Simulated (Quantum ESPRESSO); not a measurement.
## GaN: deformation potentials from strained cells

Wanted: volume and shear deformation potentials of GaN, with elastic constants from the same runs. The cell was relaxed beforehand at this level; its volume lies 6.1 % under that of the starting entry.

Method: DFT LDA, scalar-relativistic, plane waves, PseudoDojo stringent norm-conserving pseudopotentials, in Quantum ESPRESSO 7.5.

## 1. Starting point

It takes space group Fm-3m (No. 225, cubic). Conventional cell: a = 4.182 Å, b = 4.182 Å, c = 4.182 Å, α = 90.00°, β = 90.00°, γ = 90.00°. Nearest to Ga lie 6 N at 2.09 Å. N has 6 Ga at 2.09 Å nearest. Farther neighbours and most contacts between anions are not listed.

## 2. Ground state

The self-consistent density of the unstrained cell, on which its band runs build.

The input, scf.in:

```
 &control
    calculation='scf',
    prefix='x',
    outdir='./tmp',
    pseudo_dir='./pseudo',
    tprnfor=.true.,
    tstress=.true.,
 /
 &system
    ibrav=0,
    nat=2,
    ntyp=2,
    ecutwfc=114.0,
    occupations='smearing',
    smearing='gaussian',
    degauss=0.002,
 /
 &electrons
    conv_thr=1.0d-12,
    mixing_beta=0.7,
    electron_maxstep=100,
 /
ATOMIC_SPECIES
 Ga     69.7230  Ga.upf
 N      14.0070  N.upf
CELL_PARAMETERS angstrom
     0.000000000    2.090833171    2.090833171
     2.090833171    0.000000000    2.090833171
     2.090833171    2.090833171    0.000000000
ATOMIC_POSITIONS crystal
 Ga     0.000000000   0.000000000   0.000000000
 N      0.500000000   0.500000000   0.500000000
K_POINTS automatic
 12 12 12 0 0 0
```

On the command line:

```sh
$ OMP_NUM_THREADS=1 mpirun -n 4 pw.x -nk 4 -in scf.in > scf.out
```

The log of the run:

```text
Program PWSCF v.7.5

     This program is part of the open-source Quantum ESPRESSO suite
     for quantum simulation of materials; please cite
         "P. Giannozzi et al., J. Phys.:Condens. Matter 21 395502 (2009);
         "P. Giannozzi et al., J. Phys.:Condens. Matter 29 465901 (2017);
         "P. Giannozzi et al., J. Chem. Phys. 152 154105 (2020);
     in publications or presentations arising from this work. More details at

[...]
Computing stress (Cartesian axis) and pressure

          total   stress  (Ry/bohr**3)                   (kbar)     P=       -1.06
  -0.00000723  -0.00000000  -0.00000000           -1.06       -0.00       -0.00
  -0.00000000  -0.00000723  -0.00000000           -0.00       -1.06       -0.00
  -0.00000000  -0.00000000  -0.00000723           -0.00       -0.00       -1.06

     Writing all to output data dir ./tmp/x.save/ :
     XML data file, charge density, pseudopotentials, collected wavefunctions

   JOB DONE.
[key lines of the parts left out:]
!    total energy              =    -516.67217178 Ry
the Fermi energy is    16.2357 ev
convergence has been achieved in  12 iterations
```

Wall time 17 s (4 MPI ranks of Arm Neoverse V1, shared host); peak memory 0.09 GiB; 66 s of CPU time.

This step gave:

| Quantity | Value |
| --- | --- |
| free energy | -7029.6830 eV |
| energy per atom | -3514.8415 eV |
| volume per atom | 9.140 Å³ |
| pressure | -0.1060 GPa |
| gap on the ground-state mesh | 0.6179 eV |

At this level the gap is 0.62 eV on the k-mesh of the self-consistent run, which can miss the band edges.

## 3. Effective masses

Central differences along 13 directions give the curvature at each extremum. Two step lengths are used, which the caption names.

The input, bands.in:

```
 &control
  verbosity = 'high'
    calculation='bands',
    prefix='x',
    outdir='./tmp',
    pseudo_dir='./pseudo',
 /
 &system
  nbnd = 21
    ibrav=0,
    nat=2,
    ntyp=2,
    ecutwfc=114.0,
    occupations='smearing',
    smearing='gaussian',
    degauss=0.002,
 /
 &electrons
  diago_full_acc = .true.
  diago_thr_init = 1.0d-9
    conv_thr=1.0d-12,
    mixing_beta=0.7,
    electron_maxstep=100,
 /
ATOMIC_SPECIES
 Ga     69.7230  Ga.upf
 N      14.0070  N.upf
CELL_PARAMETERS angstrom
     0.000000000    2.090833171    2.090833171
     2.090833171    0.000000000    2.090833171
     2.090833171    2.090833171    0.000000000
ATOMIC_POSITIONS crystal
 Ga     0.000000000   0.000000000   0.000000000
 N      0.500000000   0.500000000   0.500000000
K_POINTS crystal
 106
   0.000000000 -0.500000000 -0.500000000 1
   0.000000000 -0.486689343 -0.486689343 1
   0.013310657 -0.500000000 -0.486689343 1
   0.013310657 -0.486689343 -0.500000000 1
   0.009412056 -0.490587944 -0.481175888 1
  -0.009412056 -0.490587944 -0.500000000 1
   0.009412056 -0.481175888 -0.490587944 1
  -0.009412056 -0.500000000 -0.490587944 1
      [... 98 more points cut here ...]
```

On the command line:

```sh
$ OMP_NUM_THREADS=1 mpirun -n 4 pw.x -nk 4 -in bands.in > bands.out
```

The log of the run:

```text
[banner, memory and clock lines left out]
Program PWSCF v.7.5

     Atomic positions and unit cell read from directory:
     ./tmp/x.save/

     Message from routine setup:
     using ibrav=0 with symmetry is DISCOURAGED, use correct ibrav instead

     G-vector sticks info

     bravais-lattice index     =            0
     lattice parameter (alat)  =       5.5877  a.u.
     unit-cell volume          =     123.3629 (a.u.)^3
     number of atoms/cell      =            2
     number of atomic types    =            2
     number of electrons       =        26.00
[...]
30.5901  30.5901  43.6847  43.7260  45.7588

          k =-0.7071 0.0188 0.0000 (  2498 PWs)   bands (ev):

[...]
30.5686  30.6069  43.6843  43.8136  45.3076

          k =-0.7071 0.0000 0.0188 (  2498 PWs)   bands (ev):

[...]
30.5686  30.6069  43.6843  43.8136  45.3076

     [... levels at further points cut ...]
          k = 0.0217-0.2717 0.2282 (  2541 PWs)   bands (ev):

  -126.0651 -77.2948 -77.2934 -77.2928  -0.0743   1.6480   1.6731   1.6774
     1.8156   2.0337  11.0966  13.6046  15.8603  22.1755  24.7243  25.9597
    26.9164  32.2959  34.5210  36.3851  40.9681

     XML data file, pseudopotentials, collected wavefunctions
```

The job ended after 11 s (4 MPI ranks; peak memory 0.09 GiB).

This step gave:

* gap: 0.6115 eV
* least direct gap at the extrema: 3.807 eV

Principal masses from central differences at 0.008 and 0.03 1/Å; none where several bands meet, where no mass tensor could be fitted or where the gap at the point is too small for a parabola; 0.04 and 0.08 1/Å away from Γ, extrapolated to zero step, since the plane-wave count jumps with k. Band extrema:

| band | point | k1 | k2 | k3 | valleys in the zone | degeneracy | E - E_VBM (eV) | direct gap there (eV) | m1 (m_e) | m2 (m_e) | m3 (m_e) | DOS mass of one valley (m_e) | conductivity mass (m_e) | non-parabolicity (1/eV) |
| --- | --- | --- | --- | --- | --- | --- | --- | --- | --- | --- | --- | --- | --- | --- |
| conduction | X | 0 | 0.5 | 0.5 | 3 | 1 | 0.6115 | 3.807 | 0.183 | 0.183 | 0.479 | 0.252 | 0.23 | - |
| valence | Γ-K 0.47 | 0 | 0.1768 | -0.1768 | 12 | 1 | 0 | 6.267 | 0.281 | 1.06 | 4.47 | 1.1 | 0.634 | - |

The refined gap is 0.612 eV, 6 meV under the value on the ground-state mesh, which misses an extremum.

## 4. Ground state of the strained cell: uniform, +1 %

Uniform scaling of the cell gives the volume potentials and the stiffness against it.

The cell differs from the one that the last finished run ended in (a 2.957 → 2.986 Å, b 2.957 → 2.986 Å, c 2.957 → 2.986 Å).

scf.in, as its differences from that of step 2:

```diff
@@ -18,3 +18,3 @@
  &electrons
-    conv_thr=1.0d-12,
+    conv_thr=1.0d-10,
     mixing_beta=0.7,
@@ -26,5 +26,5 @@
 CELL_PARAMETERS angstrom
-     0.000000000    2.090833171    2.090833171
-     2.090833171    0.000000000    2.090833171
-     2.090833171    2.090833171    0.000000000
+     0.000000000    2.111741503    2.111741503
+     2.111741503    0.000000000    2.111741503
+     2.111741503    2.111741503    0.000000000
 ATOMIC_POSITIONS crystal
@@ -33,2 +33,2 @@
 K_POINTS automatic
- 12 12 12 0 0 0
+ 8 8 8 0 0 0
```

On the command line:

```sh
$ OMP_NUM_THREADS=1 mpirun -n 4 pw.x -nk 4 -in scf.in > scf.out
```

The log of the run:

```text
[banner, memory and clock lines left out]
Program PWSCF v.7.5

     Message from routine setup:
     using ibrav=0 with symmetry is DISCOURAGED, use correct ibrav instead

     G-vector sticks info

     bravais-lattice index     =            0
     lattice parameter (alat)  =       5.6436  a.u.
     unit-cell volume          =     127.1010 (a.u.)^3
     number of atoms/cell      =            2
     number of atomic types    =            2
[...]
Total force =     0.000000     Total SCF correction =     0.000000

     Computing stress (Cartesian axis) and pressure

          total   stress  (Ry/bohr**3)                   (kbar)     P=      -70.80
  -0.00048129   0.00000000   0.00000000          -70.80        0.00        0.00
   0.00000000  -0.00048129   0.00000000            0.00      -70.80        0.00
   0.00000000   0.00000000  -0.00048129            0.00        0.00      -70.80

     XML data file, charge density, pseudopotentials, collected wavefunctions
[key lines of the parts left out:]
!    total energy              =    -516.67114216 Ry
the Fermi energy is    15.4665 ev
convergence has been achieved in  11 iterations
```

Run time: 6.8 s. Hardware: 4 MPI ranks; peak memory 0.25 GiB.

The run ends at a pressure of -7.08 GPa.

## 5. Strained cell: uniform, +1 %

The levels at the band extrema in this cell.

The input, bands.in:

```
 &control
  verbosity = 'high'
    calculation='bands',
    prefix='x',
    outdir='./tmp',
    pseudo_dir='./pseudo',
 /
 &system
  nbnd = 19
    ibrav=0,
    nat=2,
    ntyp=2,
    ecutwfc=114.0,
    occupations='smearing',
    smearing='gaussian',
    degauss=0.002,
 /
 &electrons
  diago_full_acc = .true.
  diago_thr_init = 1.0d-9
    conv_thr=1.0d-10,
    mixing_beta=0.7,
    electron_maxstep=100,
 /
ATOMIC_SPECIES
 Ga     69.7230  Ga.upf
 N      14.0070  N.upf
CELL_PARAMETERS angstrom
     0.000000000    2.111741503    2.111741503
     2.111741503    0.000000000    2.111741503
     2.111741503    2.111741503    0.000000000
ATOMIC_POSITIONS crystal
 Ga     0.000000000   0.000000000   0.000000000
 N      0.500000000   0.500000000   0.500000000
K_POINTS crystal
 9
   0.000000000  0.500000000  0.500000000 1
   0.500000000  0.000000000  0.500000000 1
   0.500000000  0.500000000  0.000000000 1
   0.000000000 -0.176765029  0.176765029 1
  -0.176765029  0.000000000  0.176765029 1
  -0.176765029  0.176765029  0.000000000 1
  -0.176765029 -0.353530058 -0.176765029 1
  -0.176765029 -0.176765029 -0.353530058 1
  -0.353530058 -0.176765029 -0.176765029 1
```

On the command line:

```sh
$ OMP_NUM_THREADS=1 mpirun -n 4 pw.x -nk 4 -in bands.in > bands.out
```

The log of the run:

```text
[banner, memory and clock lines left out]
Program PWSCF v.7.5

     Atomic positions and unit cell read from directory:
     ./tmp/x.save/

     Message from routine setup:
     using ibrav=0 with symmetry is DISCOURAGED, use correct ibrav instead

     G-vector sticks info

     bravais-lattice index     =            0
     lattice parameter (alat)  =       5.6436  a.u.
     unit-cell volume          =     127.1010 (a.u.)^3
     number of atoms/cell      =            2
     number of atomic types    =            2
     number of electrons       =        26.00
[...]
29.5966  29.5966  42.3712

          k = 0.0000 0.0000 0.7071 (  2586 PWs)   bands (ev):

[...]
29.5966  29.5966  42.3712

          k =-0.0000 0.2500-0.2500 (  2619 PWs)   bands (ev):

[...]
25.9304  31.7091  33.2776

     [... levels at further points cut ...]
          k =-0.0000-0.2500-0.2500 (  2619 PWs)   bands (ev):

  -126.7016 -77.9278 -77.9267 -77.9261  -0.4474   1.0546   1.0662   1.0711
     1.1951   1.4160  10.5541  13.0320  15.3108  21.2816  23.9961  25.2050
    25.9304  31.7091  33.2776

     XML data file, pseudopotentials, collected wavefunctions
```

It took 1.6 s on 4 MPI ranks; peak memory 0.25 GiB; 6.3 s of CPU time.

From the highest filled level of the list; bands 1 to 13 are filled. Levels at the listed points:

| k1 | k2 | k3 | band 11 (eV) | band 12 (eV) | band 13 (eV) | band 14 (eV) | band 15 (eV) | band 16 (eV) |
| --- | --- | --- | --- | --- | --- | --- | --- | --- |
| 0 | 0.5 | 0.5 | -7.186 | -3.084 | -3.084 | 0.4157 | 7.781 | 11.78 |
| 0.5 | 0 | 0.5 | -7.186 | -3.084 | -3.084 | 0.4157 | 7.781 | 11.78 |
| 0.5 | 0.5 | 0 | -7.186 | -3.084 | -3.084 | 0.4157 | 7.781 | 11.78 |
| 0 | -0.1768 | 0.1768 | -4.757 | -2.279 | 0 | 5.971 | 8.685 | 9.894 |
| -0.1768 | 0 | 0.1768 | -4.757 | -2.279 | 0 | 5.971 | 8.685 | 9.894 |
| -0.1768 | 0.1768 | 0 | -4.757 | -2.279 | 0 | 5.971 | 8.685 | 9.894 |
| -0.1768 | -0.3535 | -0.1768 | -4.757 | -2.279 | 0 | 5.971 | 8.685 | 9.894 |
| -0.1768 | -0.1768 | -0.3535 | -4.757 | -2.279 | 0 | 5.971 | 8.685 | 9.894 |
| -0.3535 | -0.1768 | -0.1768 | -4.757 | -2.279 | 0 | 5.971 | 8.685 | 9.894 |

## 6. Ground state of the strained cell: uniform, -1 %

The same strain reversed: the difference of the two runs gives the linear term.

The cell differs from the one that the last finished run ended in (a 2.986 → 2.927 Å, b 2.986 → 2.927 Å, c 2.986 → 2.927 Å).

scf.in, as its differences from that of step 4:

```diff
@@ -26,5 +26,5 @@
 CELL_PARAMETERS angstrom
-     0.000000000    2.111741503    2.111741503
-     2.111741503    0.000000000    2.111741503
-     2.111741503    2.111741503    0.000000000
+     0.000000000    2.069924839    2.069924839
+     2.069924839    0.000000000    2.069924839
+     2.069924839    2.069924839    0.000000000
 ATOMIC_POSITIONS crystal
```

On the command line:

```sh
$ OMP_NUM_THREADS=1 mpirun -n 4 pw.x -nk 4 -in scf.in > scf.out
```

The log of the run:

```text
[banner, memory and clock lines left out]
Program PWSCF v.7.5

     Message from routine setup:
     using ibrav=0 with symmetry is DISCOURAGED, use correct ibrav instead

     G-vector sticks info

     bravais-lattice index     =            0
     lattice parameter (alat)  =       5.5318  a.u.
     unit-cell volume          =     119.6989 (a.u.)^3
     number of atoms/cell      =            2
     number of atomic types    =            2
[...]
Total force =     0.000000     Total SCF correction =     0.000000

     Computing stress (Cartesian axis) and pressure

          total   stress  (Ry/bohr**3)                   (kbar)     P=       78.69
   0.00053495   0.00000000  -0.00000000           78.69        0.00       -0.00
   0.00000000   0.00053495  -0.00000000            0.00       78.69       -0.00
  -0.00000000  -0.00000000   0.00053495           -0.00       -0.00       78.69

     XML data file, charge density, pseudopotentials, collected wavefunctions
[key lines of the parts left out:]
!    total energy              =    -516.67108773 Ry
the Fermi energy is    17.1322 ev
convergence has been achieved in  11 iterations
```

Elapsed: 6.7 s, on 4 MPI ranks; peak memory 0.25 GiB.

The run ends at a pressure of 7.87 GPa.

## 7. Strained cell: uniform, -1 %

bands.in, as its differences from that of step 5:

```diff
@@ -28,5 +28,5 @@
 CELL_PARAMETERS angstrom
-     0.000000000    2.111741503    2.111741503
-     2.111741503    0.000000000    2.111741503
-     2.111741503    2.111741503    0.000000000
+     0.000000000    2.069924839    2.069924839
+     2.069924839    0.000000000    2.069924839
+     2.069924839    2.069924839    0.000000000
 ATOMIC_POSITIONS crystal
```

On the command line:

```sh
$ OMP_NUM_THREADS=1 mpirun -n 4 pw.x -nk 4 -in bands.in > bands.out
```

The log of the run:

```text
[banner, memory and clock lines left out]
Program PWSCF v.7.5

     Atomic positions and unit cell read from directory:
     ./tmp/x.save/

     Message from routine setup:
     using ibrav=0 with symmetry is DISCOURAGED, use correct ibrav instead

     G-vector sticks info

     bravais-lattice index     =            0
     lattice parameter (alat)  =       5.5318  a.u.
     unit-cell volume          =     119.6989 (a.u.)^3
     number of atoms/cell      =            2
     number of atomic types    =            2
     number of electrons       =        26.00
[...]
31.6340  31.6340  44.9271

          k = 0.0000 0.0000 0.7071 (  2450 PWs)   bands (ev):

[...]
31.6340  31.6340  44.9271

          k =-0.0000 0.2500-0.2500 (  2475 PWs)   bands (ev):

[...]
27.6785  33.3474  35.3165

     [... levels at further points cut ...]
          k =-0.0000-0.2500-0.2500 (  2475 PWs)   bands (ev):

  -125.4096 -76.6431 -76.6415 -76.6407   0.2942   2.2641   2.2842   2.2922
     2.4453   2.6726  11.7353  14.1128  16.5563  23.1274  25.7358  26.7144
    27.6785  33.3474  35.3165

     XML data file, pseudopotentials, collected wavefunctions
```

The job ended after 1.8 s (4 MPI ranks; peak memory 0.25 GiB; 7 s of CPU time).

From the highest filled level of the list; bands 1 to 13 are filled. Levels at the listed points:

| k1 | k2 | k3 | band 11 (eV) | band 12 (eV) | band 13 (eV) | band 14 (eV) | band 15 (eV) | band 16 (eV) |
| --- | --- | --- | --- | --- | --- | --- | --- | --- |
| 0 | 0.5 | 0.5 | -7.663 | -3.314 | -3.314 | 0.8109 | 7.848 | 12.39 |
| 0.5 | 0 | 0.5 | -7.663 | -3.314 | -3.314 | 0.8109 | 7.848 | 12.39 |
| 0.5 | 0.5 | 0 | -7.663 | -3.314 | -3.314 | 0.8109 | 7.848 | 12.39 |
| 0 | -0.1768 | 0.1768 | -4.821 | -2.443 | 0 | 6.571 | 9.18 | 10.16 |
| -0.1768 | 0 | 0.1768 | -4.821 | -2.443 | 0 | 6.571 | 9.18 | 10.16 |
| -0.1768 | 0.1768 | 0 | -4.821 | -2.443 | 0 | 6.571 | 9.18 | 10.16 |
| -0.1768 | -0.3535 | -0.1768 | -4.821 | -2.443 | 0 | 6.571 | 9.18 | 10.16 |
| -0.1768 | -0.1768 | -0.3535 | -4.821 | -2.443 | 0 | 6.571 | 9.18 | 10.16 |
| -0.3535 | -0.1768 | -0.1768 | -4.821 | -2.443 | 0 | 6.571 | 9.18 | 10.16 |

## 8. Ground state of the strained cell: along z, +1 %

A stretch along z lowers the symmetry: it can split degenerate edges and shift valleys on the z axis against those on x and y.

The cell differs from the one that the last finished run ended in (a 2.927 → 2.972 Å, b 2.927 → 2.972 Å, c 2.927 → 2.957 Å, γ 60.0 → 59.7°).

scf.in, as its differences from that of step 6:

```diff
@@ -26,5 +26,5 @@
 CELL_PARAMETERS angstrom
-     0.000000000    2.069924839    2.069924839
-     2.069924839    0.000000000    2.069924839
-     2.069924839    2.069924839    0.000000000
+     0.000000000    2.090833171    2.111741503
+     2.090833171    0.000000000    2.111741503
+     2.090833171    2.090833171    0.000000000
 ATOMIC_POSITIONS crystal
```

On the command line:

```sh
$ OMP_NUM_THREADS=1 mpirun -n 4 pw.x -nk 4 -in scf.in > scf.out
```

The log of the run:

```text
[banner, memory and clock lines left out]
Program PWSCF v.7.5

     Message from routine setup:
     using ibrav=0 with symmetry is DISCOURAGED, use correct ibrav instead

     G-vector sticks info

     bravais-lattice index     =            0
     lattice parameter (alat)  =       5.6157  a.u.
     unit-cell volume          =     124.5966 (a.u.)^3
     number of atoms/cell      =            2
     number of atomic types    =            2
[...]
Total force =     0.000000     Total SCF correction =     0.000000

     Computing stress (Cartesian axis) and pressure

          total   stress  (Ry/bohr**3)                   (kbar)     P=      -25.14
  -0.00012851   0.00000000  -0.00000000          -18.91        0.00       -0.00
  -0.00000000  -0.00012851   0.00000000           -0.00      -18.91        0.00
  -0.00000000  -0.00000000  -0.00025573           -0.00       -0.00      -37.62

     XML data file, charge density, pseudopotentials, collected wavefunctions
[key lines of the parts left out:]
!    total energy              =    -516.67189617 Ry
the Fermi energy is    16.0023 ev
convergence has been achieved in  10 iterations
```

Run time: 11 s. Hardware: 4 MPI ranks; peak memory 0.25 GiB; 43 s of CPU time.

The run ends at a pressure of -2.51 GPa.

[end of part 1 of 2]

[Launcher and loader lines and one remark on files are left out of these logs.]

[Logs are printed without paths, hosts, clocks, repeated set-up lines and the standing remarks that a program may print on its own settings, such as how far it seeks lower states.]

[Hosts, paths, dates, database ids (printed as entryN), source tags and the programs' standing remarks are cut or masked in the printed files.]
